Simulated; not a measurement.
## CdS (Hawleyite, F-43m): phonons and vibrational spectra

Wanted: phonon frequencies of CdS (Hawleyite, F-43m) and what follows from them.

Calculated with an electronic-structure code; DFT LDA, scalar-relativistic, plane waves, PAW; PAW set soft_1.

## (1) The structure

The structure is cubic, space group F-43m (No. 216). The conventional cell has a = 5.833 Å, b = 5.833 Å, c = 5.833 Å, α = 90.00°, β = 90.00°, γ = 90.00°. Nearest to Cd lie 4 S at 2.53 Å. Nearest to S lie 4 Cd at 2.53 Å. Farther neighbours and most contacts between anions are not listed.

## (2) Bringing the structure to rest

The cell and atoms are relaxed, since residual forces and stress would shift the frequencies.

input.yaml reads:

```yaml
crystal:
  lattice:
    - [0.0, 2.9165, 2.9165]
    - [2.9165, 0.0, 2.9165]
    - [2.9165, 2.9165, 0.0]
  atoms:
    - { symbol: Cd, position: [0.0, 0.0, 0.0] }
    - { symbol: S, position: [0.25, 0.25, 0.25] }
kpoints:
  mp_grid: { grid: [8, 8, 8] }
hamiltonian:
  xc: lda
  pseudopotentials: { kind: paw, paw: { folder: soft_1 }, xc_functional: pbe }
scf:
  occupations: { method: gaussian, width: 0.02 }
output:
  forces: true
  stress: true
  eigenvalues: true
  write_density: true
  write_potential: true
  elf: true
  volumetric_format: npy
relax:
  adjacent_minimum: "off"
  f_tol: 0.005
  max_steps: 80
  cell: { stress_tol: 0.05 }
```

Launch:

```bash
dft run input.yaml --threads 4 --pin off --max-ram 10240MiB --backend cpu --events-out ev --progress --plain --runs-dir out
```

Numbers of over 12 decimals in the logs are rounded to 6 here.

Log:

```text
Engine: dft, aarch64-unknown-linux-gnu
Pseudopotentials: kind: paw
Pseudopotential: Cd, paw, valence charge 20, recommended cutoff 420 eV (normal), soft_1/Cd.paw
Pseudopotential: S, paw, valence charge 6, recommended cutoff 420 eV (normal), soft_1/S.paw
Functional definition: SPW92
  exchange = slater_x
  correlation = pw_c
Crystal: 2 atoms, lattice volume = 49.615 Å³
Basis set: ecut = 420 eV, 941 PW (Γ)
Bands: 17, of which v1, the nominal top of the filled ones, is band 13 counted from 1 (12 counted from 0)
Symmetry: 24 space group operations
Space group: F-43m (ITA 216), of the structure as read, at distance tolerance 3.7e-5 Å
k-points: 29 of 512 (time reversal used)
Non-local potential: Cd, projectors of the file, l = 0: 3, l = 1: 2, l = 2: 2, l = 3: 1
Non-local potential: S, projectors of the file, l = 0: 2, l = 1: 2, l = 2: 1
PAW form: soft (Blöchl's): semilocal exchange-correlation on the pseudo side does not see the compensation charge
PAW frozen core: Cd, regenerated for the run's functional, and the local potential with it (the file was generated under x = pbe(κ = 0.804, μ = 0.219515), c = pbe(β = 0.066725))
PAW frozen core: S, regenerated for the run's functional, and the local potential with it (the file was generated under x = pbe(κ = 0.804, μ = 0.219515), c = pbe(β = 0.066725))
PAW one-centre angular grid: Cd, 590 points (default); XC on 64 Gauss nodes
PAW one-centre angular grid: S, 110 points (default); XC on 64 Gauss nodes
Initial density: superposition of atomic densities (chi_scale 0.1, normalization cell, long waves kept (reshape's long-wave potential 0.00 eV rms))
Initial wavefunctions: pseudopotential atomic-orbital guess
Functional: x = slater, c = lda
SCF iter   1: F=—  HF=-8988.749620 eV  |F-HF|=—  |Δ(HF+E_count)|=         —  Δρ=2.31e-2  dr2=2.17e-1  ethr=3.10e-3  ⟨swp⟩=5.8  Hψ=2742  notcnv=0
preconditioner: auto → none  [insulator: Δε(μ)=1.090 eV  Ē_g=12.407 eV  σ=0.020 eV  W_gap=1.00  n_scr=14 (ndim 8)  ℏωp=22.4 eV  f_vac=0.063  D(μ)=0.00/eV (n_scr^D=0)  ε∞_Penn≈4.2]
SCF iter   2: F=—  HF=-8988.690928 eV  |F-HF|=—  |Δ(HF+E_count)|=   5.87e-2  Δρ=1.02e-2  dr2=2.64e-2  ethr=8.35e-4  ⟨swp⟩=2.5  Hψ=1092  notcnv=0
SCF iter   3: F=—  HF=-8988.687054 eV  |F-HF|=—  |Δ(HF+E_count)|=   3.87e-3  Δρ=3.85e-3  dr2=3.74e-3  ethr=1.01e-4  ⟨swp⟩=3.0  Hψ=948  notcnv=0
SCF iter   4: F=—  HF=-8988.686669 eV  |F-HF|=—  |Δ(HF+E_count)|=   3.85e-4  Δρ=5.67e-4  dr2=1.75e-4  ethr=1.44e-5  ⟨swp⟩=2.6  Hψ=867  notcnv=0
SCF iter   5: F=—  HF=-8988.686610 eV  |F-HF|=—  |Δ(HF+E_count)|=   5.92e-5  Δρ=1.73e-4  dr2=7.26e-6  ethr=6.73e-7  ⟨swp⟩=2.1  Hψ=746  notcnv=0
SCF iter   6: F=—  HF=-8988.686625 eV  |F-HF|=—  |Δ(HF+E_count)|=   1.55e-5  Δρ=2.47e-5  dr2=1.34e-7  ethr=2.79e-8  ⟨swp⟩=2.7  Hψ=946  notcnv=0
SCF iter   7: F=-8988.686626 eV  HF=-8988.686626 eV  |F-HF|=1.51e-10  |Δ(HF+E_count)|=   2.70e-8  Δρ=2.43e-6  dr2=1.33e-9  ethr=3.85e-10  ⟨swp⟩=8.9  Hψ=3041  notcnv=0
SCF 1 converged in 7 iterations: F = -8988.686626 eV  dr2 = 1.33e-9
  greatest PAW one-centre occupation: 1.001 electrons in one spin orbital (limit 2), on the Cd atom at site 0 (counted from 0), in its partial waves of l = 0
relax step   1: F+E_penalty+E_count = -8988.68662551 eV  Δ(F+E_penalty+E_count) = +0.000e0 eV  max|allowed force component| = 1.897e-16 eV/Å  Δτ_max = 0.0000 Å  P = -2.446 GPa  Ω = 49.615 Å³  (7 SCF iters, dr2 threshold 1.00e-7 eV, accepted)
Crystal: 2 atoms, lattice volume = 47.698 Å³
Initial density: handed on by an earlier stage of this run
Initial wavefunctions: those handed on with the density
iter 1 solved again at ethr=4.75e-6 eV; its pass at ethr=3.10e-3 eV (dr2=1.23e-3 eV) is discarded
SCF iter   1: F=—  HF=-8988.702521 eV  |F-HF|=—  |Δ(HF+E_count)|=         —  Δρ=1.42e-3  dr2=1.32e-3  ethr=4.75e-6  ⟨swp⟩=2.0  Hψ=3418  notcnv=0
preconditioner: auto → none  [insulator: Δε(μ)=0.961 eV  Ē_g=12.373 eV  σ=0.020 eV  W_gap=1.00  n_scr=14 (ndim 8)  ℏωp=22.8 eV  f_vac=0.104  D(μ)=0.00/eV (n_scr^D=0)  ε∞_Penn≈4.4]
SCF iter   2: F=—  HF=-8988.702147 eV  |F-HF|=—  |Δ(HF+E_count)|=   3.73e-4  Δρ=4.64e-4  dr2=1.41e-4  ethr=4.75e-6  ⟨swp⟩=2.0  Hψ=870  notcnv=0
SCF iter   3: F=—  HF=-8988.702092 eV  |F-HF|=—  |Δ(HF+E_count)|=   5.56e-5  Δρ=2.62e-4  dr2=2.54e-5  ethr=5.44e-7  ⟨swp⟩=2.2  Hψ=738  notcnv=0
SCF iter   4: F=—  HF=-8988.702087 eV  |F-HF|=—  |Δ(HF+E_count)|=   4.70e-6  Δρ=8.62e-5  dr2=5.43e-6  ethr=9.77e-8  ⟨swp⟩=2.6  Hψ=859  notcnv=0
SCF iter   5: F=—  HF=-8988.702085 eV  |F-HF|=—  |Δ(HF+E_count)|=   2.10e-6  Δρ=1.86e-5  dr2=2.04e-7  ethr=2.09e-8  ⟨swp⟩=2.9  Hψ=779  notcnv=0
SCF iter   6: F=-8988.702085 eV  HF=-8988.702085 eV  |F-HF|=8.44e-10  |Δ(HF+E_count)|=   6.88e-8  Δρ=2.06e-6  dr2=2.46e-9  ethr=7.69e-10  ⟨swp⟩=9.3  Hψ=3171  notcnv=0
SCF 2 converged in 6 iterations: F = -8988.702085 eV  dr2 = 2.46e-9
relax step   2: F+E_penalty+E_count = -8988.70208499 eV  Δ(F+E_penalty+E_count) = -1.546e-2 eV  max|allowed force component| = 5.320e-17 eV/Å  Δτ_max = 0.0000 Å  P = +0.003 GPa  Ω = 47.698 Å³  energy of the carried Pulay correction = +2.909e-4 eV  (6 SCF iters, dr2 threshold 2.00e-7 eV, accepted)
Initial wavefunctions: pseudopotential atomic-orbital guess (no wavefunctions were taken with the density)
iter 1 solved again at ethr=2.15e-7 eV; its pass at ethr=3.10e-3 eV (dr2=5.58e-5 eV) is discarded
SCF iter   1: F=—  HF=-8988.701811 eV  |F-HF|=—  |Δ(HF+E_count)|=         —  Δρ=4.92e-5  dr2=1.88e-7  ethr=2.15e-7  ⟨swp⟩=3.8  Hψ=4188  notcnv=0
preconditioner: auto → none  [insulator: Δε(μ)=0.947 eV  Ē_g=12.377 eV  σ=0.020 eV  W_gap=1.00  n_scr=14 (ndim 8)  ℏωp=22.8 eV  f_vac=0.111  D(μ)=0.00/eV (n_scr^D=0)  ε∞_Penn≈4.4]
SCF iter   2: F=—  HF=-8988.701796 eV  |F-HF|=—  |Δ(HF+E_count)|=   1.49e-5  Δρ=2.35e-5  dr2=8.74e-8  ethr=7.25e-10  ⟨swp⟩=2.3  Hψ=893  notcnv=0
SCF iter   3: F=—  HF=-8988.701796 eV  |F-HF|=—  |Δ(HF+E_count)|=   2.15e-9  Δρ=1.07e-5  dr2=1.16e-8  ethr=3.36e-10  ⟨swp⟩=2.0  Hψ=725  notcnv=0
SCF iter   4: F=—  HF=-8988.701796 eV  |F-HF|=—  |Δ(HF+E_count)|=  4.64e-10  Δρ=1.08e-6  dr2=3.53e-10  ethr=4.45e-11  ⟨swp⟩=2.0  Hψ=841  notcnv=0
SCF iter   5: F=—  HF=-8988.701796 eV  |F-HF|=—  |Δ(HF+E_count)|=  3.64e-12  Δρ=4.45e-7  dr2=2.61e-11  ethr=1.36e-12  ⟨swp⟩=2.0  Hψ=754  notcnv=0
SCF iter   6: F=-8988.701796 eV  HF=-8988.701796 eV  |F-HF|=1.82e-12  |Δ(HF+E_count)|=  9.09e-12  Δρ=8.81e-8  dr2=1.22e-12  ethr=1.00e-12  ⟨swp⟩=5.9  Hψ=2144  notcnv=0
SCF 3 converged in 6 iterations: F = -8988.701796 eV  dr2 = 1.22e-12
relax step   3: F+E_penalty+E_count = -8988.70179638 eV  Δ(F+E_penalty+E_count) = +2.886e-4 eV  max|allowed force component| = 6.708e-17 eV/Å  Δτ_max = 0.0000 Å  P = +0.002 GPa  Ω = 47.698 Å³  stress off target by 2.18e-3 GPa  SCF on the basis re-selected at this cell (its energy is not comparable with the rows above)  (6 SCF iters)
basis re-selected at this cell: Δ(F+E_penalty+E_count) = +2.886e-4 eV, ΔP = -0.001 GPa vs the last step (what re-selecting the basis moved, of the pressure what is left beyond the Pulay correction that the steps carried, after the strain that the cell walked since its last selection, with what the two solves' SCF thresholds leave and, on support functions, any second-order correction that the steps lacked; it is no m [...]
SCF converged after 6 iterations
Free energy (F): -8988.701796 eV
Harris-Foulkes:  -8988.701796 eV  (|F-HF|=1.82e-12)
Internal energy: -8988.701796 eV  (E = F + TS)
E sigma→0 (E₀):  -8988.701796 eV
Fermi energy:    7.673653 eV
--- Per-component energies (eV) ---
  E_band       = -501.852098
  E_kinetic    = 547.541017
  E_local      = -3985.791699  (includes V_loc(G=0)·N_el)
  E_nonlocal   = 162.642410
  E_hartree    = 1810.535022
  E_xc         = -244.239265
  E_vxc        = -279.547091  (∫ρ·V_xc dr)
  E_paw        = -4539.556031  (= ΣΔE_a)
  E_vpaw       = -567.767130  (= ΣTr[D̂ρ^β])
  E_aug_tail   = 0.000305  (compensation charges beyond the density's cutoff)
  E_ewald      = -2740.753323
  E_core_change = 0.919767  (= ΣΔE_core)
  E_smearing   = -0.000000  (= −TS)
  E_closure    = -0.000000  (closes the sum)
  Σ components = -8988.701796   (vs F -8988.701796, Δ=0.00e0)
--- Forces (eV/Å), atoms counted from 1 ---
  atom   1  Cd     0.00000000     0.00000000    -0.00000000
  atom   2  S     -0.00000000     0.00000000     0.00000000
  max |Σ_I F_I| component: 1.09e-16 eV/Å
--- Stress (GPa, compression-positive) ---
        0.002182      -0.000000      -0.000000
       -0.000000       0.002182       0.000000
        0.000000       0.000000       0.002182
  P = ⅓ Tr σ = 0.0022 GPa (0.022 kbar)
--- Band table (eV; the first three rows and the last of 29) ---
  k-point 0: bands = [... 9 lower, -0.1744, 7.2000, 7.2000, 7.2000, 8.1468, 13.5226, 13.5226, 13.5226]
  k-point 1: bands = [... 9 lower, -0.1759, 6.0841, 7.0649, 7.0649, 9.0414, 13.2594, 13.7333, 13.7333]
  k-point 2: bands = [... 9 lower, -0.1703, 4.5298, 6.7621, 6.7621, 9.8212, 13.2923, 14.0569, 14.0569]
  k-point 28: bands = [... 9 lower, 0.5327, 2.9970, 4.6843, 4.8158, 12.4260, 12.6233, 14.2655, 14.9824]
--- Relaxed structure (2 steps of the walk, 2 accepted, 1 SCFs on fresh bases) ---
  F+E_penalty+E_count = -8988.70179638 eV   max|allowed force component| = 6.708e-17 eV/Å   (the final SCF, on the basis selected at the relaxed cell)
  cell:  # Å, volume = 47.6979 Å³
    - [0, 2.878434, 2.878434]
    - [2.878434, 0, 2.878434]
    - [2.878434, 2.878434, 0]
  atoms:
    - { symbol: Cd, position: [0, 0, 0] }
    - { symbol: S, position: [0.25, 0.25, 0.25] }
```

The job ended after 2.4 s (4 threads of Arm Neoverse V1, shared host; peak memory 0.34 GiB; 8.3 s of CPU time).

Relaxation path:

| step | energy less that of the first step (eV) | largest force component (eV/Å) | pressure (GPa) | volume (Å³) |
| --- | --- | --- | --- | --- |
| 1 | 0.0000 | 0.0000 | -2.45 | 49.62 |
| 2 | -0.0155 | 0.0000 | 0.00 | 47.70 |
| 3* | -0.0152 | 0.0000 | 0.00 | 47.70 |

Relaxation steps marked * repeat the geometry before them on a plane-wave basis chosen anew for their cell, so energy and pressure can jump there.

The run keeps the 24 symmetry operations that it works with, so distortions that break them were not tested.

| conventional cell, symmetrised | before | after | change |
| --- | --- | --- | --- |
| a (Å) | 5.833 | 5.757 | -1.3 % |
| b (Å) | 5.833 | 5.757 | -1.3 % |
| c (Å) | 5.833 | 5.757 | -1.3 % |
| volume (Å³/atom) | 24.81 | 23.85 | -3.9 % |

Final coordinates:

```xyz
2
Lattice="0.0000 2.8784 2.8784 2.8784 0.0000 2.8784 2.8784 2.8784 0.0000" Properties=species:S:1:pos:R:3 pbc="T T T"
Cd    0.0000    0.0000    0.0000
S     1.4392    1.4392    1.4392
```

Numbers from this step:

```yaml
pressure: 0.002182 GPa
gap_on_the_k_mesh: 0.9467 eV
volume_per_atom: 23.85 Å³
direct_gap_on_mesh: 0.9467 eV
```

Electrostatic potential energy in the ac plane of a cell with a along [110], b along [-110] and c along [001] of the cube at fractional y = 0.000, with atoms of Cd and S within 0.2 Å of it. With pseudopotentials it is smooth inside the atoms' cores, unlike the true potential.

Ten even steps from '_' (-32 eV) to '@' (13 eV), each cell a mean:
```
..::==%%@@%%%%@@%%==::....--**%%@@%%@@%%**--..
--==**%%##++++##%%**==----++##%%**++**%%##++--
**##%%##::____::##%%##****##%%++______++%%##**
@@@@%%**__....__**%%@@@@@@@@%%--__..__--%%@@@@
@@@@@@**..____..**@@@@@@@@@@%%--______==%%@@@@
@@@@@@%%++....++%%@@@@@@@@@@@@##--..--##@@@@@@
@@@@@@@@%%####%%@@@@@@@@@@@@@@@@%%##%%@@@@@@@@
@@@@@@@@@@@@@@@@@@@@@@@@@@@@@@@@@@@@@@@@@@@@@@
@@@@@@@@@@@@@@@@@@@@@@@@@@@@@@@@@@@@@@@@@@@@@@
@@@@@@@@@@@@@@@@@@@@@@@@@@@@@@@@@@@@@@@@@@@@@@
@@@@@@@@@@@@@@@@@@@@@@@@@@@@@@@@@@@@@@@@@@@@@@
@@@@@@@@@@@@@@@@@@@@@@@@@@@@@@@@@@@@@@@@@@@@@@
%%%%@@@@@@@@@@@@@@@@%%%%%%%%@@@@@@@@@@@@@@%%%%
==++##@@@@@@@@@@@@##++====**%%@@@@@@@@@@%%**==
::--++%%@@@@@@@@%%++--::::==##@@@@@@@@@@##==::
__::==##@@@@@@@@##==::__..--**%%@@@@@@%%**--..
```
Columns run along a (8.1 Å; values clipped at the 3rd and 97th percentile), rows up along c (5.8 Å), edges of the conventional cell, whose origin can differ from the input's. Atoms in or near the plane, at fractional coordinates: Cd at (0.50, 0.00), Cd at (0.00, 0.00), S at (0.75, 0.75), S at (0.25, 0.75).

Valence density in the ac plane of a cell with a along [110], b along [-110] and c along [001] of the cube at fractional y = 0.000, with atoms of Cd and S within 0.2 Å of it. It is the smooth field of the valence electrons, not physical close to the nuclei.

Ten steps, logarithmic in the rise over the least value, from '_' (0 e/Å³) to '@' (23 e/Å³), each cell a mean:
```
@@##==::........::==##@@%%**::..........::**%%
**++--::::----::::--++****==::::------::::==**
--::::::--------::::::--::::::----------::::::
......----::::----..........::----..----::....
____..::--------::..________::----::----::____
______::--------::__________..::------::..____
______....::::....____________..::::::..______
__________....__________________......________
______________________________________________
______________________________________________
______________________________________________
______________________________________________
....________________........______________....
==--..____________..--====::..__________..::==
%%**--..________..--**%%##++::__________::++##
@@%%++..________..++%%@@@@**--..______..--**@@
```
Columns run along a (8.1 Å), rows up along c (5.8 Å), edges of the conventional cell, whose origin can differ from the input's. Atoms in or near the plane, at fractional coordinates: Cd at (0.50, 0.00), Cd at (0.00, 0.00), S at (0.75, 0.75), S at (0.25, 0.75).

ELF in the ac plane of a cell with a along [110], b along [-110] and c along [001] of the cube at fractional y = 0.000, with atoms of Cd and S within 0.2 Å of it. It is the smooth field of the valence electrons, not physical close to the nuclei.

Ten even steps from '0' (0.01) to '9' (0.90), each cell a mean:
```
85225775235874236763247
43258998423442379997324
22389669832222697579522
12697117952113883038831
02687227862014884148841
01588888751003688788630
00367887520001478887410
00024554200000135653100
00001221000000011211000
00000000000000000000000
00000000000000000000000
11000000001110000000001
11100000011111100000111
33210000123332210001223
64321111234653211111235
96322332236984213331248
```
Columns run along a (8.1 Å), rows up along c (5.8 Å), edges of the conventional cell, whose origin can differ from the input's. Atoms in or near the plane, at fractional coordinates: Cd at (0.50, 0.00), Cd at (0.00, 0.00), S at (0.75, 0.75), S at (0.25, 0.75).

In this step the volume went from 24.81 to 23.85 Å³/atom.

## (3) Relaxing to small forces for the phonons, k-mesh 8×8×8

Phonons need a cell at rest on their own settings, so the relaxation is repeated with tight tolerances on forces and stress on the k mesh and occupations of the first response run.

input.yaml, the sections that differ from step 2:

```yaml
crystal:
  lattice:
    - [0.0, 2.8784341488, 2.8784341488]
    - [2.8784341488, 0.0, 2.8784341488]
    - [2.8784341488, 2.8784341488, 0.0]
  atoms:
    - { symbol: Cd, position: [0.0, 0.0, 0.0] }
    - { symbol: S, position: [0.25, 0.25, 0.25] }
scf:
  occupations: { method: fixed }
output:
  forces: true
  stress: true
  eigenvalues: true
relax:
  adjacent_minimum: "off"
  f_tol: 0.001
  max_steps: 60
  cell: { stress_tol: 0.01 }
# kpoints, hamiltonian: as in step 2
```

Log:

```text
[...]
Crystal: 2 atoms, lattice volume = 47.698 Å³
Basis set: ecut = 420 eV, 941 PW (Γ)
Bands: 17, of which v1, the nominal top of the filled ones, is band 13 counted from 1 (12 counted from 0)
Symmetry: 24 space group operations
[...]
k-points: 29 of 512 (time reversal used)
[...]
k-point 28: bands = [... 9 lower, 0.5327, 2.9970, 4.6843, 4.8158, 12.4260, 12.6233, 14.2655, 14.9824]
--- Relaxed structure (1 steps of the walk, 1 accepted, 1 SCFs on fresh bases) ---
[...]
cell:  # Å, volume = 47.6979 Å³
    - [0.0, 2.8784341488, 2.8784341488]
    - [2.8784341488, 0.0, 2.8784341488]
    - [2.8784341488, 2.8784341488, 0.0]
  atoms:
    - { symbol: Cd, position: [0.0, 0.0, 0.0] }
    - { symbol: S, position: [0.25, 0.25, 0.25] }
[key lines of the parts left out:]
SCF converged after 7 iterations
Free energy (F): -8988.701796 eV
Fermi energy:    7.200048 eV
P = ⅓ Tr σ = 0.0022 GPa (0.022 kbar)
```

Elapsed: 1.6 s, on 4 threads; peak memory 0.32 GiB; 5.6 s of CPU time.

Little changed from the start: no atom moved by 0.005 Å and no cell edge by 0.1 %.

Numbers from this step:

| Item | Value |
| --- | --- |
| pressure | 0.002184 GPa |

The forces vanish by symmetry and the pressure is 0.002 GPa, within the tolerances set. The cell now holds 23.85 Å³/atom.

## (4) A first phonon run

The phonons are first tried on the mesh that the gap suggested.

Edit input.yaml of step 3 so:

```diff
@@ -16,9 +16,6 @@
 output:
-  forces: true
-  stress: true
   eigenvalues: true
-relax:
-  adjacent_minimum: "off"
-  f_tol: 0.001
-  max_steps: 60
-  cell: { stress_tol: 0.01 }
+phonons:
+  method: dfpt
+  dielectric: true
+  rigid_motions: translations
```

Log:

```text
[...]
Crystal: 2 atoms, lattice volume = 47.698 Å³
Basis set: ecut = 420 eV, 941 PW (Γ), exchange–correlation on 60×60×60 points (8 copies of the dense FFT grid, shifted against one another)
Bands: 17, of which v1, the nominal top of the filled ones, is band 13 counted from 1 (12 counted from 0)
Symmetry: 24 space group operations
k-points: 95 of 512 (irreducible under 4 space group operations, time reversal used)
[...]
optical modes at Γ + LO–TO along q̂ = [1.0000, 0.0000, 0.0000]:
      ω (cm⁻¹)  modes    IR ((D/Å)²/amu)
[...]
optical modes at Γ + LO–TO along q̂ = [0.0000, 1.0000, 0.0000]:
      ω (cm⁻¹)  modes    IR ((D/Å)²/amu)
        243.92      2             8.4213
        296.48      1             4.2106
  optical modes at Γ + LO–TO along q̂ = [0.0000, 0.0000, 1.0000]:
      ω (cm⁻¹)  modes    IR ((D/Å)²/amu)
        243.92      2             8.4213
        296.48      1             4.2106
[key lines of the parts left out:]
SCF converged after 8 iterations
Free energy (F): -8988.701797 eV
Fermi energy:    7.200050 eV
```

Wall time 18 s (4 threads); peak memory 0.61 GiB; 68 s of CPU time.

This step gave:

```
sum-rule residual before enforcement                    : 5.44e-5 eV/Å²
miss of the charge sum rule                             : 2.10e-4 e
estimated error of the dielectric tensor                : 0.01696
estimated error of the Born charges                     : 0.02072 e
point group                                             : -43m
highest optical mode at the zone centre (no LO-TO term) : 243.9 cm⁻¹
lowest optical zone-centre mode                         : 243.9 cm⁻¹
mean high-frequency dielectric constant                 : 6.629
largest Born charge (third of the trace)                : 2.134 e
mean static dielectric constant                         : 9.794
top of the zone-centre spectrum with the field          : 296.5 cm⁻¹
```

The highest optical mode at Γ without the field comes at 243.9 cm⁻¹, but the log warns of the mesh: “the force constants stand on the 8×8×8 k-mesh, whose period is 10.85 times the interband length at k = (0.0000, 0.0000, 0.0000), direct gap 0.947 eV, under 14: take them and everything formed from them as unconverged”.

[end of part 1 of 3]

[Logs are printed without paths, hosts, clocks, repeated set-up lines and the standing remarks that a program may print on its own settings, such as how far it seeks lower states.]

[Hosts, paths, dates, database ids (printed as entryN), source tags and the programs' standing remarks are cut or masked in the printed files.]
